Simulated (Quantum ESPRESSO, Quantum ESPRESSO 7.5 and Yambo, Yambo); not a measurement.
## Quasiparticle gap of MoSe2 (P6_3/mmc) in Yambo

Aim: the G0W0 gap of MoSe2 (P6_3/mmc) on PBE, step by step.

Calculated with Quantum ESPRESSO 7.5 and Yambo 5.3.0; PBE and many-body steps on it, plane waves.

The database entry behind the starting cell has ideal inner coordinates that were not refined, so it need not match the best structure at ambient conditions.

### 1. Starting point

Symmetry: P6_3/mmc, No. 194, hexagonal system. The conventional cell has a = 3.288 Å, b = 3.288 Å, c = 12.900 Å, α = 90.00°, β = 90.00°, γ = 120.00°. Nearest to Mo lie 6 Se at 2.53 Å. Nearest to Se lie 3 Mo at 2.53 Å. Farther neighbours and most contacts between anions are not listed.

Geometry: measured (diffraction); atoms relaxed with PBE. The runs that relaxed it are not among those shown.

### 2. Ground state

This step: Quantum ESPRESSO 7.5; DFT, PBE, plane waves, norm-conserving pseudopotentials.

The ground-state density comes first.

File pw.in:

```
&control
  calculation = 'scf'
  prefix = 'x'
  outdir = 'o'
  pseudo_dir = 'pseudo'
/
&system
  ibrav = 0
  nat = 6
  ntyp = 2
  ecutwfc = 104.0
  nbnd = 69
  force_symmorphic = .true.
/
&electrons
  conv_thr = 1e-10
  electron_maxstep = 80
  mixing_beta = 0.5
/
ATOMIC_SPECIES
  Mo 95.95 Mo.upf
  Se 78.971 Se.upf
CELL_PARAMETERS angstrom
  3.2880000000 0.0000000000 0.0000000000
  -1.6440000000 2.8474915276 0.0000000000
  0.0000000000 0.0000000000 12.9000000000
ATOMIC_POSITIONS crystal
  Mo 0.3333333333 0.6666666667 0.2500000000
  Mo 0.6666666667 0.3333333333 0.7500000000
  Se 0.3333333333 0.6666666667 0.6202353616
  Se 0.6666666667 0.3333333333 0.1202353616
  Se 0.3333333333 0.6666666667 0.8797646383
  Se 0.6666666667 0.3333333333 0.3797646384
K_POINTS automatic
  6 6 2 0 0 0
```

On the command line:

```
> OMP_NUM_THREADS=1 mpirun -n 8 pw.x -nk 8 -in pw.in > pw.out
```

The log of the run:

```text
Program PWSCF v.7.5 starts

     This program is part of the open-source Quantum ESPRESSO suite
     for quantum simulation of materials; please cite
         "P. Giannozzi et al., J. Phys.:Condens. Matter 21 395502 (2009);
         "P. Giannozzi et al., J. Phys.:Condens. Matter 29 465901 (2017);
         "P. Giannozzi et al., J. Chem. Phys. 152 154105 (2020);
     in publications or presentations arising from this work. More details at
     Message from routine setup:
     using ibrav=0 with symmetry is DISCOURAGED, use correct ibrav instead

     G-vector sticks info

     bravais-lattice index     =            0
     lattice parameter (alat)  =       6.2134  a.u.
     unit-cell volume          =     815.0431 (a.u.)^3
     number of atoms/cell      =            6
     number of atomic types    =            2
     number of electrons       =       124.00
     number of Kohn-Sham states=           69
     kinetic-energy cutoff     =     104.0000  Ry
     charge density cutoff     =     416.0000  Ry
     scf convergence threshold =      1.0E-10
     mixing beta               =       0.5000
     number of iterations used =            8  plain     mixing
     Exchange-correlation= PBE
                           (   1   4   3   4   0   0   0)

     celldm(1)=   6.213419  celldm(2)=   0.000000  celldm(3)=   0.000000
     celldm(4)=   0.000000  celldm(5)=   0.000000  celldm(6)=   0.000000

     crystal axes: (cart. coord. in units of alat)
               a(1) = (   1.000000   0.000000   0.000000 )
               a(2) = (  -0.500000   0.866025   0.000000 )
               a(3) = (   0.000000   0.000000   3.923358 )

     reciprocal axes: (cart. coord. in units 2 pi/alat)
               b(1) = (  1.000000  0.577350 -0.000000 )
               b(2) = (  0.000000  1.154701  0.000000 )
               b(3) = (  0.000000 -0.000000  0.254884 )
     Pseudo is Norm-conserving + core correction, Zval = 14.0
     Generated using ONCVPSP code by D. R. Hamann
     Using radial grid of 1640 points,  6 beta functions with:
     Pseudo is Norm-conserving + core correction, Zval = 24.0
     Generated using ONCVPSP code by D. R. Hamann
     Using radial grid of 1214 points,  6 beta functions with:
     Mo               14.00    95.95000     Mo( 1.00)
     Se               24.00    78.97100     Se( 1.00)

     12 Sym. Ops., with inversion, found

   Cartesian axes

     site n.     atom                  positions (alat units)
         1        Mo     tau(   1) = (  -0.0000000   0.5773503   0.9808394  )
         2        Mo     tau(   2) = (   0.5000000   0.2886751   2.9425182  )
         3        Se     tau(   3) = (  -0.0000000   0.5773503   2.4334052  )
         4        Se     tau(   4) = (   0.5000000   0.2886751   0.4717263  )
         5        Se     tau(   5) = (  -0.0000000   0.5773503   3.4516313  )
         6        Se     tau(   6) = (   0.5000000   0.2886751   1.4899525  )

     number of k points=    14
                       cart. coord. in units 2pi/alat
        k(    1) = (   0.0000000   0.0000000   0.0000000), wk =   0.0277778
        k(    2) = (   0.0000000   0.0000000  -0.1274419), wk =   0.0277778
        k(    3) = (   0.0000000   0.1924501   0.0000000), wk =   0.1666667
        k(    4) = (   0.0000000   0.1924501  -0.1274419), wk =   0.1666667
        k(    5) = (   0.0000000   0.3849002   0.0000000), wk =   0.1666667
        k(    6) = (   0.0000000   0.3849002  -0.1274419), wk =   0.1666667
        k(    7) = (   0.0000000  -0.5773503   0.0000000), wk =   0.0833333
        k(    8) = (   0.0000000  -0.5773503  -0.1274419), wk =   0.0833333
        k(    9) = (   0.1666667   0.2886751   0.0000000), wk =   0.1666667
        k(   10) = (   0.1666667   0.2886751  -0.1274419), wk =   0.1666667
        k(   11) = (   0.1666667   0.4811252   0.0000000), wk =   0.3333333
        k(   12) = (   0.1666667   0.4811252  -0.1274419), wk =   0.3333333
        k(   13) = (   0.3333333   0.5773503   0.0000000), wk =   0.0555556
        k(   14) = (   0.3333333   0.5773503  -0.1274419), wk =   0.0555556

     Dense  grid:   116841 G-vectors     FFT dimensions: (  45,  45, 160)

     Initial potential from superposition of free atoms

     starting charge     123.9968, renormalised to     124.0000
     Starting wfcs are   72 randomized atomic wfcs

     per-process dynamical memory:   125.0 Mb

     Self-consistent Calculation

     iteration #  1     ecut=   104.00 Ry     beta= 0.50

     Threshold (ethr) on eigenvalues was too large:
     Diagonalizing with lowered threshold

     total energy              =   -2987.27710821 Ry
     estimated scf accuracy    <       0.59183391 Ry

     iteration #  2     ecut=   104.00 Ry     beta= 0.50

     total energy              =   -2987.13496627 Ry
     estimated scf accuracy    <       2.50211906 Ry

     iteration #  3     ecut=   104.00 Ry     beta= 0.50

     total energy              =   -2987.49939919 Ry
     estimated scf accuracy    <       0.08914457 Ry

     iteration #  4     ecut=   104.00 Ry     beta= 0.50

     total energy              =   -2987.50504296 Ry
     estimated scf accuracy    <       0.00580493 Ry

     iteration #  5     ecut=   104.00 Ry     beta= 0.50

     total energy              =   -2987.50607724 Ry
     estimated scf accuracy    <       0.00196079 Ry

     iteration #  6     ecut=   104.00 Ry     beta= 0.50

     total energy              =   -2987.50621701 Ry
     estimated scf accuracy    <       0.00053037 Ry

     iteration #  7     ecut=   104.00 Ry     beta= 0.50

     total energy              =   -2987.50627619 Ry
     estimated scf accuracy    <       0.00009515 Ry

     iteration #  8     ecut=   104.00 Ry     beta= 0.50

     total energy              =   -2987.50627921 Ry
     estimated scf accuracy    <       0.00001048 Ry

     iteration #  9     ecut=   104.00 Ry     beta= 0.50

     total energy              =   -2987.50628118 Ry
     estimated scf accuracy    <       0.00000087 Ry

     iteration # 10     ecut=   104.00 Ry     beta= 0.50

     total energy              =   -2987.50628124 Ry
     estimated scf accuracy    <       0.00000006 Ry

     iteration # 11     ecut=   104.00 Ry     beta= 0.50

     total energy              =   -2987.50628125 Ry
     estimated scf accuracy    <          2.2E-09 Ry

     iteration # 12     ecut=   104.00 Ry     beta= 0.50

     total energy              =   -2987.50628125 Ry
     estimated scf accuracy    <          1.4E-10 Ry

     iteration # 13     ecut=   104.00 Ry     beta= 0.50

     End of self-consistent calculation

          k = 0.0000 0.0000 0.0000 ( 14581 PWs)   bands (ev):

  -194.5484-194.5484-194.5484-194.5484-134.0470-134.0470-134.0470-134.0470
  -134.0470-134.0470-134.0470-134.0470-133.9988-133.9988-133.9988-133.9988
   -47.6119 -47.6119 -34.2403 -34.2403 -34.2403 -34.2403 -34.2400 -34.2400
   -34.2400 -34.2400 -34.1989 -34.1989 -34.1986 -34.1986 -34.1980 -34.1980
   -34.1977 -34.1977 -34.1836 -34.1832 -34.1815 -34.1812 -21.7761 -21.7760
   -21.5788 -21.5788 -21.5788 -21.5788  -1.2498  -0.9353  -0.3355   0.1298
     7.1142   8.2967  10.1564  11.0942  11.0942  11.1117  11.1117  12.0668
    12.0668  12.1182  12.1182  12.4608  12.8086  13.5667  16.0601  16.0601
    16.1352  16.1352  16.2130  16.2130  16.4276

          k = 0.0000 0.0000-0.1274 ( 14564 PWs)   bands (ev):

  -194.5484-194.5484-194.5484-194.5484-134.0470-134.0470-134.0470-134.0470
  -134.0470-134.0470-134.0470-134.0470-133.9988-133.9988-133.9988-133.9988
   -47.6119 -47.6119 -34.2403 -34.2403 -34.2403 -34.2403 -34.2400 -34.2400
   -34.2400 -34.2400 -34.1988 -34.1988 -34.1988 -34.1988 -34.1978 -34.1978
   -34.1978 -34.1978 -34.1834 -34.1834 -34.1814 -34.1814 -21.7760 -21.7760
   -21.5788 -21.5788 -21.5788 -21.5788  -1.1259  -1.1259  -0.0716  -0.0716
[...]
16.0776  16.0776  16.3400  16.3400  16.3400

          k = 0.0000 0.1925 0.0000 ( 14561 PWs)   bands (ev):

  -194.5484-194.5484-194.5484-194.5484-134.0470-134.0470-134.0470-134.0470
  -134.0470-134.0470-134.0470-134.0470-133.9988-133.9988-133.9988-133.9988
[...]
-34.2389 -34.2389 -34.1991 -34.1990 -34.1987 -34.1987 -34.1986 -34.1983
   -34.1981 -34.1978 -34.1830 -34.1828 -34.1810 -34.1807 -21.7614 -21.7614
   -21.6462 -21.6462 -21.5942 -21.5942  -0.8726  -0.5693  -0.1053   0.3145
     7.5595   8.7186   9.7605  10.1887  10.2720  10.9071  11.4460  11.4915
    11.5186  11.5915  11.9338  12.4914  12.7761  12.9329  15.1492  15.5006
    15.6918  15.7108  15.8927  15.9710  16.4510

          k = 0.0000 0.1925-0.1274 ( 14566 PWs)   bands (ev):

     [... further k-points ...]

     highest occupied, lowest unoccupied level (ev):    13.5667   14.4100

!    total energy              =   -2987.50628125 Ry
     estimated scf accuracy    <          2.3E-12 Ry

     The total energy is the sum of the following terms:
     one-electron contribution =   -2433.06005365 Ry
     hartree contribution      =    1141.59385716 Ry
     xc contribution           =    -272.18382480 Ry
     ewald contribution        =   -1423.85625995 Ry

     convergence has been achieved in  13 iterations

     XML data file, charge density, pseudopotentials, collected wavefunctions

=------------------------------------------------------------------------------=
   JOB DONE.
=------------------------------------------------------------------------------=
```

Wall time 61 s (8 MPI ranks of Arm Neoverse V2, shared host); peak memory 1.7 GiB.

Numbers from this step:

```yaml
total_energy: -40647.0937 eV
gap: 0.8434 eV
k_of_the_valence_top: 0, 0, 0
k_of_the_conduction_bottom: 0.1667, 0.1667, 0
least_direct_gap: 1.442 eV
```

The gap is indirect, with the least direct gap 0.60 eV higher.

### 3. Bands along the symmetry lines

Levels along a band path, at the cheap level, show where the edges lie and whether the meshes to come will hold them.

File pw.in:

```
&control
  calculation = 'bands'
  prefix = 'x'
  outdir = 'o'
  pseudo_dir = 'pseudo'
/
&system
  ibrav = 0
  nat = 6
  ntyp = 2
  ecutwfc = 104.0
  nbnd = 68
  force_symmorphic = .true.
/
&electrons
  conv_thr = 1e-9
  electron_maxstep = 80
  diago_full_acc = .true.
  diago_thr_init = 5e-6
/
ATOMIC_SPECIES
  Mo 95.95 Mo.upf
  Se 78.971 Se.upf
CELL_PARAMETERS angstrom
  3.2880000000 0.0000000000 0.0000000000
  -1.6440000000 2.8474915276 0.0000000000
  0.0000000000 0.0000000000 12.9000000000
ATOMIC_POSITIONS crystal
  Mo 0.3333333333 0.6666666667 0.2500000000
  Mo 0.6666666667 0.3333333333 0.7500000000
  Se 0.3333333333 0.6666666667 0.6202353616
  Se 0.6666666667 0.3333333333 0.1202353616
  Se 0.3333333333 0.6666666667 0.8797646383
  Se 0.6666666667 0.3333333333 0.3797646384
K_POINTS crystal
  75
  0.00000000 0.00000000 0.00000000 1
  0.06250000 0.00000000 0.00000000 1
  0.12500000 0.00000000 0.00000000 1
  0.18750000 0.00000000 0.00000000 1
  0.25000000 0.00000000 0.00000000 1
  0.31250000 0.00000000 0.00000000 1
  0.37500000 0.00000000 0.00000000 1
  0.43750000 0.00000000 0.00000000 1
  0.50000000 0.00000000 0.00000000 1
  0.47916667 0.04166667 0.00000000 1
  0.45833333 0.08333333 0.00000000 1
  0.43750000 0.12500000 0.00000000 1
  0.41666666 0.16666666 0.00000000 1
  0.39583333 0.20833333 0.00000000 1
  0.37500000 0.25000000 0.00000000 1
  0.35416666 0.29166666 0.00000000 1
  0.33333333 0.33333333 0.00000000 1
  0.29166666 0.29166666 0.00000000 1
  0.25000000 0.25000000 0.00000000 1
  0.20833333 0.20833333 0.00000000 1
  0.16666666 0.16666666 0.00000000 1
  0.12500000 0.12500000 0.00000000 1
  0.08333333 0.08333333 0.00000000 1
  0.04166667 0.04166667 0.00000000 1
  0.00000000 0.00000000 0.00000000 1
  0.00000000 0.00000000 0.06250000 1
  0.00000000 0.00000000 0.12500000 1
  0.00000000 0.00000000 0.18750000 1
  0.00000000 0.00000000 0.25000000 1
  0.00000000 0.00000000 0.31250000 1
  0.00000000 0.00000000 0.37500000 1
  0.00000000 0.00000000 0.43750000 1
  0.00000000 0.00000000 0.50000000 1
  0.06250000 0.00000000 0.50000000 1
  0.12500000 0.00000000 0.50000000 1
  0.18750000 0.00000000 0.50000000 1
  0.25000000 0.00000000 0.50000000 1
  0.31250000 0.00000000 0.50000000 1
  0.37500000 0.00000000 0.50000000 1
  0.43750000 0.00000000 0.50000000 1
  0.50000000 0.00000000 0.50000000 1
  0.47916667 0.04166667 0.50000000 1
  0.45833333 0.08333333 0.50000000 1
  0.43750000 0.12500000 0.50000000 1
  0.41666666 0.16666666 0.50000000 1
  0.39583333 0.20833333 0.50000000 1
  0.37500000 0.25000000 0.50000000 1
  0.35416666 0.29166666 0.50000000 1
  0.33333333 0.33333333 0.50000000 1
  0.29166666 0.29166666 0.50000000 1
  0.25000000 0.25000000 0.50000000 1
  0.20833333 0.20833333 0.50000000 1
  0.16666666 0.16666666 0.50000000 1
  0.12500000 0.12500000 0.50000000 1
  0.08333333 0.08333333 0.50000000 1
  0.04166667 0.04166667 0.50000000 1
  0.00000000 0.00000000 0.50000000 1
  0.50000000 0.00000000 0.50000000 1
  0.50000000 0.00000000 0.43750000 1
  0.50000000 0.00000000 0.37500000 1
  0.50000000 0.00000000 0.31250000 1
  0.50000000 0.00000000 0.25000000 1
  0.50000000 0.00000000 0.18750000 1
  0.50000000 0.00000000 0.12500000 1
  0.50000000 0.00000000 0.06250000 1
  0.50000000 -0.00000000 0.00000000 1
  0.33333333 0.33333333 0.50000000 1
  0.33333333 0.33333333 0.43750000 1
  0.33333333 0.33333333 0.37500000 1
  0.33333333 0.33333333 0.31250000 1
  0.33333333 0.33333333 0.25000000 1
  0.33333333 0.33333333 0.18750000 1
  0.33333333 0.33333333 0.12500000 1
  0.33333333 0.33333333 0.06250000 1
  0.33333333 0.33333333 0.00000000 1
```

The log of the run:

```text
[banner, memory and clock lines left out]
Program PWSCF v.7.5 starts

     Atomic positions and unit cell read from directory:
     o/x.save/

     Message from routine setup:
     using ibrav=0 with symmetry is DISCOURAGED, use correct ibrav instead

     G-vector sticks info

     bravais-lattice index     =            0
     lattice parameter (alat)  =       6.2134  a.u.
     unit-cell volume          =     815.0431 (a.u.)^3
     number of atoms/cell      =            6
     number of atomic types    =            2
     number of electrons       =       124.00
     number of Kohn-Sham states=           68
     kinetic-energy cutoff     =     104.0000  Ry
     charge density cutoff     =     416.0000  Ry
     Exchange-correlation= PBE
                           (   1   4   3   4   0   0   0)

     celldm(1)=   6.213419  celldm(2)=   0.000000  celldm(3)=   0.000000
     celldm(4)=   0.000000  celldm(5)=   0.000000  celldm(6)=   0.000000

     crystal axes: (cart. coord. in units of alat)
               a(1) = (   1.000000   0.000000   0.000000 )
               a(2) = (  -0.500000   0.866025   0.000000 )
               a(3) = (   0.000000   0.000000   3.923358 )

     reciprocal axes: (cart. coord. in units 2 pi/alat)
               b(1) = (  1.000000  0.577350 -0.000000 )
               b(2) = (  0.000000  1.154701  0.000000 )
               b(3) = (  0.000000 -0.000000  0.254884 )
     Pseudo is Norm-conserving + core correction, Zval = 14.0
     Generated using ONCVPSP code by D. R. Hamann
     Using radial grid of 1640 points,  6 beta functions with:
     Pseudo is Norm-conserving + core correction, Zval = 24.0
     Generated using ONCVPSP code by D. R. Hamann
     Using radial grid of 1214 points,  6 beta functions with:
     Mo               14.00    95.95000     Mo( 1.00)
     Se               24.00    78.97100     Se( 1.00)

     12 Sym. Ops., with inversion, found

   Cartesian axes

     site n.     atom                  positions (alat units)
         1        Mo     tau(   1) = (  -0.0000000   0.5773503   0.9808394  )
         2        Mo     tau(   2) = (   0.5000000   0.2886751   2.9425182  )
         3        Se     tau(   3) = (  -0.0000000   0.5773503   2.4334052  )
         4        Se     tau(   4) = (   0.5000000   0.2886751   0.4717263  )
         5        Se     tau(   5) = (  -0.0000000   0.5773503   3.4516313  )
         6        Se     tau(   6) = (   0.5000000   0.2886751   1.4899525  )

     number of k points=    75
                       cart. coord. in units 2pi/alat
        k(    1) = (   0.0000000   0.0000000   0.0000000), wk =   0.0266667
        k(    2) = (   0.0625000   0.0360844   0.0000000), wk =   0.0266667
        k(    3) = (   0.1250000   0.0721688   0.0000000), wk =   0.0266667
[...]
[... 63 further rows ...]
        k(   74) = (   0.3333333   0.5773503   0.0159302), wk =   0.0266667
        k(   75) = (   0.3333333   0.5773503   0.0000000), wk =   0.0266667

     Dense  grid:   116841 G-vectors     FFT dimensions: (  45,  45, 160)

     The potential is recalculated from file :
     o/x.save/charge-density

     Starting wfcs are   72 randomized atomic wfcs

     Band Structure Calculation

     End of band structure calculation

          k = 0.0000 0.0000 0.0000 ( 14581 PWs)   bands (ev):

  -194.5484-194.5484-194.5484-194.5484-134.0470-134.0470-134.0470-134.0470
  -134.0470-134.0470-134.0470-134.0470-133.9988-133.9988-133.9988-133.9988
   -47.6119 -47.6119 -34.2403 -34.2403 -34.2403 -34.2403 -34.2400 -34.2400
   -34.2400 -34.2400 -34.1989 -34.1989 -34.1986 -34.1986 -34.1980 -34.1980
   -34.1977 -34.1977 -34.1836 -34.1832 -34.1815 -34.1812 -21.7761 -21.7760
[...]
16.1353  16.1358  16.2130  16.2135

          k = 0.0625 0.0361 0.0000 ( 14579 PWs)   bands (ev):

  -194.5484-194.5484-194.5484-194.5484-134.0470-134.0470-134.0470-134.0470
[...]
16.0636  16.1188  16.1308  16.1474

          k = 0.1250 0.0722 0.0000 ( 14567 PWs)   bands (ev):

[...]
15.8074  15.8443  15.8830  16.1499

[...]
k = 0.3333 0.5774 0.0159 ( 14649 PWs)   bands (ev):

[...]
15.1981  16.2417  16.2417  16.2527

          k = 0.3333 0.5774 0.0000 ( 14634 PWs)   bands (ev):

  -194.5484-194.5484-194.5484-194.5484-134.0470-134.0470-134.0470-134.0470
  -134.0470-134.0470-134.0470-134.0470-133.9988-133.9988-133.9988-133.9988
[...]
8.0004   8.2189   8.5316   8.5316   9.0063   9.3325   9.8213   9.8213
     9.9591   9.9591  11.1944  11.1944  13.0977  13.3089  14.7506  14.7506
    15.1889  16.2397  16.2398  16.2660

     XML data file, pseudopotentials, collected wavefunctions
```

Run time: 52 s. Hardware: 8 MPI ranks; peak memory 1.5 GiB; 6.6 min of CPU time.

Numbers from this step:

```
gap                        : 0.8434 eV
k of the valence top       : 0, 0, 0
k of the conduction bottom : 0.1667, 0.1667, 0
least direct gap           : 1.442 eV
```

The gap is 0.843 eV, as in the run before at this level.

Electronic bands along the path, in eV, zero at the top of the highest filled band:

```csv
point,band 59,band 60,band 61,band 62,band 63,band 64,band 65,band 66
Γ,-1.45,-1.11,-0.76,0.00,2.49,2.49,2.57,2.57
halfway,-1.68,-1.31,-1.27,-1.14,1.18,1.77,1.99,2.03
M,-1.17,-1.13,-1.07,-0.86,1.58,1.62,1.83,2.17
halfway,-2.51,-2.05,-0.73,-0.51,1.45,1.59,2.16,2.23
K,-2.37,-2.37,-0.47,-0.26,1.18,1.18,1.62,2.67
halfway,-1.44,-1.30,-1.12,-1.07,0.84,1.71,1.71,1.76
Γ,-1.45,-1.11,-0.76,0.00,2.49,2.49,2.57,2.57
halfway,-1.46,-1.46,-0.44,-0.04,2.50,2.50,2.54,2.54
A,-1.47,-1.47,-0.17,-0.17,2.51,2.51,2.51,2.51
halfway,-1.72,-1.72,-1.14,-1.14,1.51,1.51,1.89,1.89
L,-1.11,-1.11,-1.00,-1.00,1.60,1.60,2.01,2.01
halfway,-2.33,-2.33,-0.62,-0.62,1.53,1.53,2.20,2.20
H,-2.57,-2.57,-0.38,-0.38,1.19,1.19,2.11,2.11
halfway,-1.44,-1.44,-1.09,-1.09,1.19,1.19,1.85,1.85
A,-1.47,-1.47,-0.17,-0.17,2.51,2.51,2.51,2.51
jump to L,-1.11,-1.11,-1.00,-1.00,1.60,1.60,2.01,2.01
halfway,-1.15,-1.09,-1.08,-0.90,1.58,1.62,1.88,2.13
M,-1.17,-1.13,-1.07,-0.86,1.58,1.62,1.83,2.17
jump to H,-2.57,-2.57,-0.38,-0.38,1.19,1.19,2.11,2.11
halfway,-2.46,-2.46,-0.45,-0.30,1.19,1.19,1.76,2.51
K,-2.37,-2.37,-0.47,-0.26,1.18,1.18,1.62,2.67
```

[end of part 1 of 3]

[Paths, hosts, dates, memory and timing lines, banners, echoed tables and standing remarks are left out of the program output.]

[Logs are printed without paths, hosts, clocks, repeated set-up lines and the standing remarks that a program may print on its own settings, such as how far it seeks lower states.]

[Runs of the session that timed out or met a known fault of the program may be left out.]

[Hosts, paths, dates, database ids (printed as entryN), source tags and the programs' standing remarks are cut or masked in the printed files.]
